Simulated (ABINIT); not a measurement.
# GaS (P6_3/mmc): G0W0 in ABINIT against the screening cutoff in the self-energy

How does the gap of GaS (P6_3/mmc) converge in the screening cutoff in the self-energy?

Main program and level: ABINIT 10.8.3; PBE and many-body steps on it, plane waves.

## (1) Starting point

The structure is hexagonal, space group P6_3/mmc (No. 194). The conventional cell has a = 3.585 Å, b = 3.585 Å, c = 15.500 Å, α = 90.00°, β = 90.00°, γ = 120.00°. Nearest to Ga lie 3 S at 2.34 Å and 1 Ga at 2.48 Å. S has 3 Ga at 2.34 Å nearest. Farther neighbours and most contacts between anions are not listed.

Structure file:

```cif
data_structure
_symmetry_space_group_name_H-M 'P 1'
_symmetry_Int_Tables_number 1
_cell_length_a 3.5850
_cell_length_b 3.5850
_cell_length_c 15.5000
_cell_angle_alpha 90.000
_cell_angle_beta 90.000
_cell_angle_gamma 120.000
_cell_volume 172.52
loop_
_atom_site_label
_atom_site_type_symbol
_atom_site_fract_x
_atom_site_fract_y
_atom_site_fract_z
_atom_site_occupancy
Ga1 Ga 0.33333 0.66667 0.17000 1
Ga2 Ga 0.66667 0.33333 0.67000 1
Ga3 Ga 0.33333 0.66667 0.33000 1
Ga4 Ga 0.66667 0.33333 0.83000 1
S5 S 0.33333 0.66667 0.60000 1
S6 S 0.66667 0.33333 0.10000 1
S7 S 0.33333 0.66667 0.90000 1
S8 S 0.66667 0.33333 0.40000 1
```

The cell and positions come from the Crystallography Open Database and are kept as given unless a step says otherwise.

## (2) Screening, 3×3×1 mesh, 429 bands, screening to 176.9 eV

This step: ABINIT 10.8.3; RPA screening on PBE, plane waves, norm-conserving pseudopotentials.

The RPA dielectric matrix is built and inverted for each q.

Contents of run.abi:

```
acell 3*1.0 Angstrom
rprim 
  3.585000000019 -0.000000000004 0.000000000000
  -1.792500000006 3.104701072586 0.000000000000
  0.000000000000 0.000000000000 15.500000000000
ntypat 2
znucl 31 16
natom 8
typat 1 1 1 1 2 2 2 2
xred 
  0.333333333333 0.666666666667 0.170000000000
  0.666666666667 0.333333333333 0.670000000000
  0.333333333333 0.666666666667 0.330000000000
  0.666666666667 0.333333333333 0.830000000000
  0.333333333333 0.666666666667 0.600000000000
  0.666666666667 0.333333333333 0.100000000000
  0.333333333333 0.666666666667 0.900000000000
  0.666666666667 0.333333333333 0.400000000000
pp_dirpath "pseudos"
pseudos "Ga.upf, S.upf"
ecut 36
ngkpt 3 3 1
nshiftk 1
shiftk 0 0 0
kptopt 1
chksymbreak 0
istwfk *1
occopt 1
irdwfk 1
optdriver 3
nband 429
ecuteps 6.5
inclvkb 2
awtr 1
symchi 1
indata_prefix "in"
outdata_prefix "out"
tmpdata_prefix "tmp"
```

On the command line:

```
> OMP_NUM_THREADS=1 mpirun -n 8 abinit run.abi > log
```

What it wrote:

```text
.Version 10.8.3 of ABINIT. v10.8.2 released Aug 2026.

 Symmetries : space group P6_3/m m c (#194); Bravais hP (primitive hexag.)
[... echo of the input left out ...]
== DATASET  1 ==================================================================
-   mpi_nproc: 8, omp_nthreads: 1 (-1 if OMP is not activated)

--- !DatasetInfo
iteration_state: {dtset: 1, }
dimensions: {natom: 8, nkpt: 3, mband: 429, nsppol: 1, nspinor: 1, nspden: 1, mpw: 12039, }
cutoff_energies: {ecut:  36.0, pawecutdg:  -1.0, }
electrons: {nelect:   7.60000000E+01, charge:   0.00000000E+00, occopt:   1.00000000E+00, tsmear:   1.00000000E-02, }

 SCREENING: Calculation of the susceptibility and dielectric matrices

 Based on a program developped by R.W. Godby, V. Olevano, G. Onida, and L. Reining.
 Incorporated in ABINIT by V. Olevano, G.-M. Rignanese, and M. Torrent.
.Using double precision arithmetic ; gwpc =  8

[... cell and pseudopotentials left out ...]
--------------------------------------------------------------------------------

 ==== K-mesh for the wavefunctions ====
 Number of points in the irreducible wedge :     3
[... list of points left out ...]
 Together with 24 symmetry operations and time-reversal symmetry
 yields     9 points in the full Brillouin Zone.

 ==== Q-mesh for the screening function ====
 Number of points in the irreducible wedge :     3
[... list of points left out ...]
 Together with 24 symmetry operations and time-reversal symmetry
 yields     9 points in the full Brillouin Zone.

 setmesh: FFT mesh size selected  =    24x   24x  120
          total number of points  =        69120

 vcoul_init : cutoff-mode = AUXILIARY_FUNCTION
 q-points for optical limit:   1
     1)      0.000010    0.000020    0.000030

- screening: taking advantage of time-reversal symmetry
- Maximum band index for partially occupied states nbvw = 38
- Remaining bands to be divided among processors   nbcw = 391
- Number of bands treated by each node ~48

 Number of electrons calculated from density =   76.0000; Expected =   76.0000
 average of density, n =  0.065279
 r_s =    1.5407
 omega_plasma =   24.6458 [eV]

 calculating chi0 at frequencies [eV] :
  1    0.000000E+00    0.000000E+00
  2    0.000000E+00    2.464585E+01

--------------------------------------------------------------------------------
  q-point number  1        q = ( 0.000000, 0.000000, 0.000000) [r.l.u.]
--------------------------------------------------------------------------------
[... chi0 elements left out ...]
 For q-point:  0.000010 0.000020 0.000030
  dielectric constant =   9.6858
  dielectric constant without local fields =  11.1015

  Average fulfillment of the sum rule on Im[epsilon] for q-point    1 :     78.89  [%]
[... wings left out ...]
  q-point number  2        q = ( 0.333333, 0.000000, 0.000000) [r.l.u.]
--------------------------------------------------------------------------------
[... chi0 elements left out ...]
  Average fulfillment of the sum rule on Im[epsilon] for q-point    2 :     75.03  [%]

 [... 1 further q-points ...]
```

Wall time 3.8 min (8 MPI ranks of AMD EPYC 7R43, shared host); peak memory 4.3 GiB; 30 min of CPU time.

Numbers from this step:

```
ε∞ with local fields, on this mesh, along the program's q direction : 9.686
the same without local fields                                       : 11.10
plasma frequency                                                    : 24.65 eV
plane waves in the screening matrix                                 : 909
```

Local fields lower ε∞ by 13 %. On a Γ-centred mesh this coarse the value itself is usually too large, while a short band sum pulls it down.

## (3) 0.7 Ha

This step: G0W0 on PBE, plane waves, norm-conserving pseudopotentials.

run.abi: that of step 2 with these lines changed.

```diff
@@ -29,8 +29,15 @@
 irdwfk 1
-optdriver 3
+optdriver 4
 nband 429
-ecuteps 6.5
-inclvkb 2
-awtr 1
-symchi 1
+gwcalctyp 0
+ecutsigx 36
+symsigma 1
+nkptgw 1
+kptgw 
+  0.0000000000 0.0000000000 0.0000000000
+bdgw 
+  36 40
+ecuteps 0.7
+irdscr 1
+ppmodel 1
 indata_prefix "in"
```

What it wrote:

```text
.Version 10.8.3 of ABINIT. v10.8.2 released Aug 2026.

 Symmetries : space group P6_3/m m c (#194); Bravais hP (primitive hexag.)
[... echo of the input left out ...]
== DATASET  1 ==================================================================
-   mpi_nproc: 8, omp_nthreads: 1 (-1 if OMP is not activated)

--- !DatasetInfo
iteration_state: {dtset: 1, }
dimensions: {natom: 8, nkpt: 3, mband: 429, nsppol: 1, nspinor: 1, nspden: 1, mpw: 12039, }
cutoff_energies: {ecut:  36.0, pawecutdg:  -1.0, }
electrons: {nelect:   7.60000000E+01, charge:   0.00000000E+00, occopt:   1.00000000E+00, tsmear:   1.00000000E-02, }

 SIGMA: Calculation of the GW corrections

 Based on a program developped by R.W. Godby, V. Olevano, G. Onida, and L. Reining.
 Incorporated in ABINIT by V. Olevano, G.-M. Rignanese, and M. Torrent.
.Using double precision arithmetic ; gwpc =  8

[... cell and pseudopotentials left out ...]
--------------------------------------------------------------------------------

 ==== K-mesh for the wavefunctions ====
 Number of points in the irreducible wedge :     3
[... list of points left out ...]
 Together with 24 symmetry operations and time-reversal symmetry
 yields     9 points in the full Brillouin Zone.

 ==== Q-mesh for screening function ====
 Number of points in the irreducible wedge :     3
[... list of points left out ...]
 Together with 24 symmetry operations and time-reversal symmetry
 yields     9 points in the full Brillouin Zone.

 vcoul_init : cutoff-mode = AUXILIARY_FUNCTION
 q-points for optical limit:   1
     1)      0.000010    0.000020    0.000030
 setmesh: FFT mesh size selected  =    32x   32x  160
          total number of points  =       163840

 Number of electrons calculated from density =   76.0000; Expected =   76.0000
 average of density, n =  0.065279
 r_s =    1.5407
 omega_plasma =   24.6458 [eV]

 === KS Band Gaps ===
  >>>> For spin  1
   Minimum direct gap =   1.6510 [eV], located at k-point      :   0.0000  0.0000  0.0000
   Fundamental gap    =   1.6510 [eV], Top of valence bands at :   0.0000  0.0000  0.0000
                                       Bottom of conduction at :   0.0000  0.0000  0.0000
 SIGMA fundamental parameters:
 PLASMON POLE MODEL  1
 number of plane-waves for SigmaX                12001
 number of plane-waves for SigmaC and W             41
 number of plane-waves for wavefunctions         12001
 number of bands                                   429
 number of independent spin polarizations            1
 number of spinorial components                      1
 number of k-points in IBZ                           3
 number of q-points in IBZ                           3
 number of symmetry operations                      24
 number of k-points in BZ                            9
 number of q-points in BZ                            9
 number of frequencies for dSigma/dE                 9
 frequency step for dSigma/dE [eV]                0.25
 number of omega for Sigma on real axis              0
 max omega for Sigma on real axis  [eV]           0.00
 zcut for avoiding poles [eV]                     0.10

 EPSILON^-1 parameters (SCR file):
 dimension of the eps^-1 matrix on file            909
 dimension of the eps^-1 matrix used                41
 number of plane-waves for wavefunctions         12001
 number of bands                                   429
 number of q-points in IBZ                           3
 number of frequencies                               2
 number of real frequencies                          1
 number of imag frequencies                          1

 matrix elements of self-energy operator (all in [eV])

 Perturbative Calculation

--- !SelfEnergy_ee
iteration_state: {dtset: 1, }
kpoint     : [   0.000,    0.000,    0.000, ]
spin       : 1
KS_gap     :    1.651
QP_gap     :    2.595
Delta_QP_KS:    0.944
data: !SigmaeeData |
     Band     E0 <VxcDFT>   SigX SigC(E0)      Z dSigC/dE  Sig(E)    E-E0       E
       36   2.292 -13.993 -17.169   2.898   0.810  -0.235 -14.218  -0.225   2.067
       37   2.292 -13.993 -17.169   2.898   0.810  -0.235 -14.218  -0.225   2.067
       38   3.710 -13.127 -15.447   2.022   0.815  -0.227 -13.370  -0.243   3.467
       39   5.361 -12.227  -7.850  -3.523   0.821  -0.218 -11.526   0.701   6.061
       40   6.061 -12.630  -8.049  -3.533   0.818  -0.223 -11.773   0.857   6.918

== END DATASET(S) ==============================================================
================================================================================

 -outvars: echo values of variables after computation  --------
           etotal      0.0000000000E+00
            nband         429
             nkpt           3
          spgroup         194
 [... the other variables as echoed above ...]

 Calculation completed.
```

Run time: 10 s. Hardware: 8 MPI ranks; peak memory 1.8 GiB.

This step gave:

| Quantity | Value |
| --- | --- |
| G0W0 gap on the points computed | 2.594 eV |
| starting gap on the mesh | 1.651 eV |
| k of the valence top | 0, 0, 0 |
| k of the conduction bottom | 0, 0, 0 |
| Z at the valence top | 0.815 |
| Z at the conduction bottom | 0.821 |
| least direct G0W0 gap on the computed points | 2.594 eV |

## (4) 1.3 Ha

run.abi: that of step 3 with these lines changed.

```diff
@@ -39,3 +39,3 @@
   36 40
-ecuteps 0.7
+ecuteps 1.3
 irdscr 1
```

What it wrote:

```text
.Version 10.8.3 of ABINIT. v10.8.2 released Aug 2026.

 Symmetries : space group P6_3/m m c (#194); Bravais hP (primitive hexag.)
[... echo of the input left out ...]
== DATASET  1 ==================================================================
-   mpi_nproc: 8, omp_nthreads: 1 (-1 if OMP is not activated)

--- !DatasetInfo
iteration_state: {dtset: 1, }
dimensions: {natom: 8, nkpt: 3, mband: 429, nsppol: 1, nspinor: 1, nspden: 1, mpw: 12039, }
cutoff_energies: {ecut:  36.0, pawecutdg:  -1.0, }
electrons: {nelect:   7.60000000E+01, charge:   0.00000000E+00, occopt:   1.00000000E+00, tsmear:   1.00000000E-02, }

 SIGMA: Calculation of the GW corrections

 Based on a program developped by R.W. Godby, V. Olevano, G. Onida, and L. Reining.
 Incorporated in ABINIT by V. Olevano, G.-M. Rignanese, and M. Torrent.
.Using double precision arithmetic ; gwpc =  8

[... cell and pseudopotentials left out ...]
--------------------------------------------------------------------------------

 ==== K-mesh for the wavefunctions ====
 Number of points in the irreducible wedge :     3
[... list of points left out ...]
 Together with 24 symmetry operations and time-reversal symmetry
 yields     9 points in the full Brillouin Zone.

 ==== Q-mesh for screening function ====
 Number of points in the irreducible wedge :     3
[... list of points left out ...]
 Together with 24 symmetry operations and time-reversal symmetry
 yields     9 points in the full Brillouin Zone.

 vcoul_init : cutoff-mode = AUXILIARY_FUNCTION
 q-points for optical limit:   1
     1)      0.000010    0.000020    0.000030
 setmesh: FFT mesh size selected  =    32x   32x  160
          total number of points  =       163840

 Number of electrons calculated from density =   76.0000; Expected =   76.0000
[...]
number of q-points in IBZ                           3
 number of symmetry operations                      24
 number of k-points in BZ                            9
 number of q-points in BZ                            9
 number of frequencies for dSigma/dE                 9
 frequency step for dSigma/dE [eV]                0.25
 number of omega for Sigma on real axis              0
 max omega for Sigma on real axis  [eV]           0.00
 zcut for avoiding poles [eV]                     0.10

 EPSILON^-1 parameters (SCR file):
 dimension of the eps^-1 matrix on file            909
 dimension of the eps^-1 matrix used                81
 number of plane-waves for wavefunctions         12001
 number of bands                                   429
 number of q-points in IBZ                           3
 number of frequencies                               2
 number of real frequencies                          1
 number of imag frequencies                          1

 matrix elements of self-energy operator (all in [eV])

 Perturbative Calculation

--- !SelfEnergy_ee
iteration_state: {dtset: 1, }
kpoint     : [   0.000,    0.000,    0.000, ]
spin       : 1
KS_gap     :    1.651
QP_gap     :    2.398
Delta_QP_KS:    0.747
data: !SigmaeeData |
     Band     E0 <VxcDFT>   SigX SigC(E0)      Z dSigC/dE  Sig(E)    E-E0       E
       36   2.292 -13.993 -17.169   2.789   0.792  -0.262 -14.299  -0.307   1.985
       37   2.292 -13.993 -17.169   2.789   0.792  -0.262 -14.299  -0.307   1.985
       38   3.710 -13.127 -15.447   1.912   0.799  -0.251 -13.453  -0.326   3.384
       39   5.361 -12.227  -7.850  -3.856   0.809  -0.237 -11.806   0.421   5.782
       40   6.061 -12.630  -8.049  -3.885   0.804  -0.243 -12.070   0.560   6.621

== END DATASET(S) ==============================================================
================================================================================

 -outvars: echo values of variables after computation  --------
           etotal      0.0000000000E+00
            nband         429
             nkpt           3
          spgroup         194
 [... the other variables as echoed above ...]

 Calculation completed.
```

Run time: 11 s. Hardware: 8 MPI ranks; peak memory 1.7 GiB; 81 s of CPU time.

This step gave:

- G0W0 gap on the points computed: 2.398 eV
- starting gap on the mesh: 1.651 eV
- k of the valence top: 0, 0, 0
- k of the conduction bottom: 0, 0, 0
- Z at the valence top: 0.799
- Z at the conduction bottom: 0.809
- least direct G0W0 gap on the computed points: 2.398 eV

## (5) 2.3 Ha

The self-energy is evaluated for the states that the input lists, and the levels follow from it, in one-shot runs by the linearised quasiparticle equation.

run.abi: that of step 4 with these lines changed.

```diff
@@ -39,3 +39,3 @@
   36 40
-ecuteps 1.3
+ecuteps 2.3
 irdscr 1
```

What it wrote:

```text
.Version 10.8.3 of ABINIT. v10.8.2 released Aug 2026.

 Symmetries : space group P6_3/m m c (#194); Bravais hP (primitive hexag.)
[... echo of the input left out ...]
== DATASET  1 ==================================================================
-   mpi_nproc: 8, omp_nthreads: 1 (-1 if OMP is not activated)

--- !DatasetInfo
iteration_state: {dtset: 1, }
dimensions: {natom: 8, nkpt: 3, mband: 429, nsppol: 1, nspinor: 1, nspden: 1, mpw: 12039, }
cutoff_energies: {ecut:  36.0, pawecutdg:  -1.0, }
[...]
38   3.710 -13.127 -15.447   1.633   0.789  -0.268 -13.669  -0.542   3.168
       39   5.361 -12.227  -7.850  -4.036   0.800  -0.251 -11.954   0.273   5.633
       40   6.061 -12.630  -8.049  -4.121   0.795  -0.258 -12.264   0.366   6.427

== END DATASET(S) ==============================================================
================================================================================

 -outvars: echo values of variables after computation  --------
           etotal      0.0000000000E+00
            nband         429
             nkpt           3
          spgroup         194
 [... the other variables as echoed above ...]

 Calculation completed.
```

It took 12 s on 8 MPI ranks; peak memory 1.9 GiB.

This step gave:

```
G0W0 gap on the points computed              : 2.465 eV
starting gap on the mesh                     : 1.651 eV
k of the valence top                         : 0, 0, 0
k of the conduction bottom                   : 0, 0, 0
least direct G0W0 gap on the computed points : 2.465 eV
```

The gap on the mesh goes from 1.65 eV to 2.46 eV, a correction of +0.81 eV.

(Continued in part 2 of 2.)

[Paths, hosts, dates, memory and timing lines, banners, echoed tables and standing remarks are left out of the program output.]

[Logs are printed without paths, hosts, clocks, repeated set-up lines and the standing remarks that a program may print on its own settings, such as how far it seeks lower states.]

[Runs of the session that timed out or met a known fault of the program may be left out.]

[Hosts, paths, dates, database ids (printed as entryN), source tags and the programs' standing remarks are cut or masked in the printed files.]

[G0W0 gaps are taken among the corrected bands and points alone; a level outside them can change the order at an edge.]

[Where the unnamed code stands beside ABINIT at settings called matched, ABINIT's density can come from a denser mesh and the files from another edition; pairs whose starting gaps differed by over 0.03 eV were left out, so agreement reads better than it is.]
